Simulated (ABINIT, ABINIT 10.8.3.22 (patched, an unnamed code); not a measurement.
# Quasiparticle gap of CaS (Oldhamite) in ABINIT

Wanted: ground state, empty states, screening and self-energy for CaS (Oldhamite).

Main program and level: ABINIT 10.8.3.22 (patched build); LDA and many-body steps on it, plane waves.

The database entry behind the starting cell differs from later determinations by our own check (0.1 to 0.3 % short, probably kX units), so it need not match the best structure at ambient conditions.

## Step 1: Set-up

Symmetry: Fm-3m, No. 225, cubic system. Conventional cell: a = 5.686 Å, b = 5.686 Å, c = 5.686 Å, α = 90.00°, β = 90.00°, γ = 90.00°. Ca has 6 S at 2.84 Å nearest. Nearest to S lie 6 Ca at 2.84 Å. Farther neighbours and most contacts between anions are not listed.

The cell and positions come from the Crystallography Open Database and are kept as given unless a step says otherwise.

## Step 2: Ground state

This step: ABINIT 10.8.3.22 (patched build); DFT, LDA, plane waves, norm-conserving pseudopotentials.

The ground-state density comes first.

The input, run.abi:

```
acell 3*1.0 Angstrom
rprim 
  -0.000000000000 2.843000000000 2.843000000000
  2.843000000000 -0.000000000000 2.843000000000
  2.843000000000 2.843000000000 -0.000000000000
ntypat 2
znucl 20 16
natom 2
typat 1 2
xred 
  0.000000000000 0.000000000000 0.000000000000
  0.500000000000 0.500000000000 0.500000000000
pp_dirpath "pseudos"
pseudos "Ca.upf, S.upf"
ecut 30
ngkpt 6 6 6
nshiftk 1
shiftk 0 0 0
kptopt 1
chksymbreak 0
nband 13
occopt 1
tolvrs 1e-10
nstep 60
prtwf 0
optforces 0
optstress 0
indata_prefix "in"
outdata_prefix "out"
tmpdata_prefix "tmp"
```

On the command line:

```
$ abinit run.abi > log
```

Numbers of over 12 decimals in the logs are rounded to 6 here.

Output:

```text
.Version 10.8.3.22 of ABINIT. v10.8.2 released Aug 2026.

 Symmetries : space group Fm -3 m (#225); Bravais cF (face-center cubic)
================================================================================
 Values of the parameters that define the memory need of the present run
     intxc =       0    ionmov =       0      iscf =       7    lmnmax =       6
     lnmax =       6     mgfft =      40  mpssoang =       3    mqgrid =    3001
     natom =       2  nloc_mem =       1    nspden =       1   nspinor =       1
    nsppol =       1      nsym =      48    n1xccc =    2501    ntypat =       2
    occopt =       1   xclevel =       1
-    mband =          13        mffmem =           1         mkmem =          16
       mpw =        2457          nfft =       64000          nkpt =          16
================================================================================
  Rough estimation (10% accuracy) of disk space for files :
================================================================================

--------------------------------------------------------------------------------
------------- Echo of variables that govern the present computation ------------
--------------------------------------------------------------------------------
 -outvars: echo values of preprocessed input variables --------
            acell      1.8897261259E+00  1.8897261259E+00  1.8897261259E+00 Bohr

      chksymbreak           0
             ecut      3.00000000E+01 Hartree
-          fftalg         112

              ixc       -1012
              kpt      0.00000000E+00  0.00000000E+00  0.00000000E+00
                       1.66666667E-01  0.00000000E+00  0.00000000E+00
                       3.33333333E-01  0.00000000E+00  0.00000000E+00
                       5.00000000E-01  0.00000000E+00  0.00000000E+00
                       1.66666667E-01  1.66666667E-01  0.00000000E+00
                       3.33333333E-01  1.66666667E-01  0.00000000E+00
                       5.00000000E-01  1.66666667E-01  0.00000000E+00
                      -3.33333333E-01  1.66666667E-01  0.00000000E+00
                      -1.66666667E-01  1.66666667E-01  0.00000000E+00
   [... 5 further rows ...]
                      -3.33333333E-01  3.33333333E-01  1.66666667E-01
                      -3.33333333E-01  5.00000000E-01  1.66666667E-01
         kptrlatt        6    0    0      0    6    0      0    0    6
          kptrlen      4.55871010E+01
P           mkmem          16
            natom           2
            nband          13
            ngfft          40      40      40
             nkpt          16
            nstep          60
             nsym          48
           ntypat           2
              occ      2.000000  2.000000  2.000000  2.000000  2.000000  2.000000
                       2.000000  2.000000  0.000000  0.000000  0.000000  0.000000
                       0.000000
        optforces           0
        optstress           0
            prtwf           0
            rprim     -0.0000000000E+00  2.8430000000E+00  2.8430000000E+00
[...]
spgroup         225

           tolvrs      1.00000000E-10

             xred      0.0000000000E+00  0.0000000000E+00  0.0000000000E+00
[...]
znucl       20.00000   16.00000

================================================================================

 chkinp: Checking input parameters for consistency.

================================================================================
== DATASET  1 ==================================================================
-   mpi_nproc: 1, omp_nthreads: -1 (-1 if OMP is not activated)

--- !DatasetInfo
iteration_state: {dtset: 1, }
dimensions: {natom: 2, nkpt: 16, mband: 13, nsppol: 1, nspinor: 1, nspden: 1, mpw: 2457, }
cutoff_energies: {ecut:  30.0, pawecutdg:  -1.0, }
electrons: {nelect:   1.60000000E+01, charge:   0.00000000E+00, occopt:   1.00000000E+00, tsmear:   1.00000000E-02, }

 Real(R)+Recip(G) space primitive vectors, cartesian coordinates (Bohr,Bohr^-1):
 R(1)=  0.0000000  5.3724914  5.3724914  G(1)= -0.0930667  0.0930667  0.0930667
 R(2)=  5.3724914  0.0000000  5.3724914  G(2)=  0.0930667 -0.0930667  0.0930667
 R(3)=  5.3724914  5.3724914  0.0000000  G(3)=  0.0930667  0.0930667 -0.0930667
 Unit cell volume ucvol=  3.1013957E+02 bohr^3
 Angles (23,13,12)=  6.00000000E+01  6.00000000E+01  6.00000000E+01 degrees

 getcut: wavevector=  0.0000  0.0000  0.0000  ngfft=  40  40  40
         ecut(hartree)=     30.000   => boxcut(ratio)=   2.13522

--- Pseudopotential description ------------------------------------------------
- Ca Generated using ONCVPSP code by D. R. Hamann
- 20.00000  10.00000  180309                  znucl, zion, pspdat
12 -1012 2 -1 1724                            pspcod,pspxc,lmax,lloc,mmax
     nproj     2     2     2
  pspatm : epsatm=   12.51424511
         --- l  ekb(1:nproj) -->
[...]
pspatm: atomic psp has been read  and splines computed

- S Generated using ONCVPSP code by D. R. Hamann
- 16.00000   6.00000  180309                  znucl, zion, pspdat
12 -1012 2 -1 1132                            pspcod,pspxc,lmax,lloc,mmax
     nproj     2     2     2
  pspatm : epsatm=    8.64647033
         --- l  ekb(1:nproj) -->
[...]
2   -2.858321   -0.603195
 pspatm: atomic psp has been read  and splines computed

   3.38571447E+02                                ecore*ucvol(ha*bohr**3)
--------------------------------------------------------------------------------

_setup2: Arith. and geom. avg. npw (full set) are    2435.310    2435.294

================================================================================

--- !BeginCycle
iteration_state: {dtset: 1, }
solver: {iscf: 7, nstep: 60, nline: 4, wfoptalg: 0, }
tolerances: {tolvrs: 1.00E-10, }

     iter   Etot(hartree)      deltaE(h)  residm     vres2
 ETOT  1  -49.868067122344    -4.987E+01 8.537E-02 8.932E+01
 ETOT  2  -49.894340872730    -2.627E-02 1.508E-02 2.657E+01
 ETOT  3  -49.898501082656    -4.160E-03 1.001E-02 5.031E-02
 ETOT  4  -49.898519255377    -1.817E-05 5.961E-03 3.277E-03
 ETOT  5  -49.898519763110    -5.077E-07 6.895E-03 3.087E-04
 ETOT  6  -49.898519808101    -4.499E-08 3.694E-03 6.264E-06
 ETOT  7  -49.898519809202    -1.101E-09 3.738E-03 3.015E-08
 ETOT  8  -49.898519809210    -7.724E-12 1.059E-03 1.446E-09
 ETOT  9  -49.898519809208     1.727E-12 1.830E-03 8.812E-11

 At SCF step    9       vres2   =  8.81E-11 < tolvrs=  1.00E-10 =>converged.

--- !ResultsGS
iteration_state: {dtset: 1, }
comment   : Summary of ground state results
lattice_vectors:
- [ -0.0000000,   5.3724914,   5.3724914, ]
- [  5.3724914,  -0.0000000,   5.3724914, ]
- [  5.3724914,   5.3724914,  -0.0000000, ]
lattice_lengths: [   7.59785,    7.59785,    7.59785, ]
lattice_angles: [ 60.000,  60.000,  60.000, ] # degrees, (23, 13, 12)
lattice_volume:   3.1013957E+02
convergence: {deltae:  1.727E-12, res2:  8.812E-11, residm:  1.830E-03, diffor:  0.000E+00, }
etotal    :  -4.98985198E+01
entropy   :   0.00000000E+00
fermie    :   1.47128913E-01
cartesian_stress_tensor: null
pressure_GPa: null
xred      :
- [  0.0000E+00,   0.0000E+00,   0.0000E+00, Ca]
- [  5.0000E-01,   5.0000E-01,   5.0000E-01,  S]
cartesian_forces: null
force_length_stats: {min: null, max: null, mean: null, }

 Integrated electronic density in atomic spheres:
 ------------------------------------------------
 Atom  Sphere_radius  Integrated_density
    1        2.00000          7.56558769
    2        2.00000          3.89469646
================================================================================

 ----iterations are completed or convergence reached----

 Mean square residual over all n,k,spin=   20.689E-06; max=  18.305E-04
 reduced coordinates (array xred) for    2 atoms
       0.000000000000      0.000000000000      0.000000000000
       0.500000000000      0.500000000000      0.500000000000
 rms dE/dt=  0.0000E+00; max dE/dt=  0.0000E+00; dE/dt below (all hartree)
    1       0.000000000000      0.000000000000      0.000000000000
    2       0.000000000000      0.000000000000      0.000000000000

 cartesian coordinates (angstrom) at end:
    1      0.000000     0.000000     0.000000
    2      2.843000     2.843000     2.843000
 length scales=  1.889726125908  1.889726125908  1.889726125908 bohr
              =  1.000000000000  1.000000000000  1.000000000000 angstroms
 prteigrs : about to open file out_EIG
 Fermi (or HOMO) energy (hartree) =   0.14713   Average Vxc (hartree)=  -0.36058
 Eigenvalues (hartree) for nkpt=  16  k points:
 kpt#   1, nband= 13, wtk=  0.00463, kpt=  0.0000  0.0000  0.0000 (reduced coord)
  -1.27981   -0.58954   -0.58954   -0.58954   -0.26881    0.14713    0.14713    0.14713
   0.29054    0.29281    0.29281    0.29297    0.31628
 prteigrs : prtvol=0 or 1, do not print more k-points.

--- !EnergyTerms
iteration_state     : {dtset: 1, }
comment             : Components of total free energy in Hartree
kinetic             :  1.71524608161802E+01
hartree             :  9.38005661633221E+00
xc                  : -1.04869465069096E+01
Ewald energy        : -3.51005304371926E+01
psp_core            :  1.09167446765725E+00
local_psp           : -3.66112386280914E+01
non_local_psp       :  4.67600386281576E+00
total_energy        : -4.98985198092083E+01
total_energy_eV     : -1.35780789563110E+03
band_energy         : -6.05367905458798E+00

== END DATASET(S) ==============================================================
================================================================================

 -outvars: echo values of variables after computation  --------
           etotal     -4.9898519809E+01
            nband          13
             nkpt          16
          spgroup         225
 [... the other variables as echoed above ...]

 Calculation completed.
```

It took 13 s on 1 MPI rank of Arm Neoverse V2, shared host; peak memory 0.08 GiB.

This step gave:

| Item | Value |
| --- | --- |
| total energy | -1357.8079 eV |
| gap | 2.141 eV |
| k of the valence top | 0, 0, 0 |
| k of the conduction bottom | 0.5, 0.5, 0 |
| least direct gap | 2.965 eV |

The gap is indirect, with the least direct gap 0.82 eV higher.

(Part 1 of 3 ends here.)

[Paths, hosts, dates, memory and timing lines, banners, echoed tables and standing remarks are left out of the program output.]

[Logs are printed without paths, hosts, clocks, repeated set-up lines and the standing remarks that a program may print on its own settings, such as how far it seeks lower states.]

[Runs of the session that timed out or met a known fault of the program may be left out.]

[Hosts, paths, dates, database ids (printed as entryN), source tags and the programs' standing remarks are cut or masked in the printed files.]

[G0W0 gaps are taken among the corrected bands and points alone; a level outside them can change the order at an edge.]

[Where the unnamed code stands beside ABINIT at settings called matched, ABINIT's density can come from a denser mesh and the files from another edition; pairs whose starting gaps differed by over 0.03 eV were left out, so agreement reads better than it is.]
